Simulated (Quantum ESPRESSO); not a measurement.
## Li2O: electronic free energy of the static lattice less the lowest against volume, fitted and tested on a withheld row

System: Li2O, 2 Li and 1 O in the cell, space group Fm-3m. From the study “Li2O (Fm-3m): phonon frequency against volume, with a fit”.

Method: DFT LDA, scalar-relativistic, plane waves, PseudoDojo norm-conserving pseudopotentials (Quantum ESPRESSO 7.5). Settings shared by all rows: cutoff 92 Ry, 8×8×8 k-mesh, fixed occupations, SCF threshold 1.00e-12 Ry.

Each row is one run; the cell is scaled evenly and the fractional positions agree within 0.0002.

Results; the value marked ? is withheld (times on 4 MPI ranks of Arm Neoverse V1, shared host):

| volume (Å³/atom) | electronic free energy of the static lattice less the lowest (meV/atom) | time |
| --- | --- | --- |
| 7.0958 | 8.864 | 3.2 s |
| 7.3222 | 2.107 | 3.6 s |
| 7.5487 | 0.000 | 3.9 s |
| 7.7751 | ? | 4.1 s |
| 8.0016 | 7.254 | 4 s |

**Question.** Fit the rows given and predict the electronic free energy of the static lattice less the lowest at volume = 7.7751 Å³/atom.

**Law.** Energy against volume follows the Birch–Murnaghan form, which is a polynomial in the Eulerian strain: second order (which fixes B′ at 4), a parabola in t = (V/7.5487)^(−2/3) − 1. In symbols, E = c0 + c1 t + c2 t², with electronic free energy of the static lattice less the lowest in meV/atom.

**Fit.** Least squares on 4 rows gives c0 = 0.0011399, c1 = 0.034971 and c2 = 4997.37.

| volume (Å³/atom) | t | computed | fit | computed − fit |
| --- | --- | --- | --- | --- |
| 7.0958 | 0.042111 | 8.864 | 8.8645 | -0.0005 |
| 7.3222 | 0.020517 | 2.107 | 2.1056 | 0.0014 |
| 7.5487 | 0 | 0.000 | 0.0011 | -0.0011 |
| 8.0016 | -0.038099 | 7.254 | 7.2538 | 0.0002 |

The slope vanishes at t = -3.50e-6, so the minimum lies at V = 7.5487 × (1 + t)^(−3/2) = 7.549 Å³/atom. There B = V d²E/dV² = (4/9)(1 + t)² (d²E/dt²) / V = 94.3 GPa.

**Prediction.** At volume = 7.7751 Å³/atom, t = -0.019508, so the law predicts 1.9022 meV/atom. The computed value is 1.899 meV/atom, 0.0032 below the prediction. The row lies between fitted rows, so this is an interpolation.

[Hosts, paths, dates, database ids (printed as entryN), source tags and the programs' standing remarks are cut or masked in the printed files.]
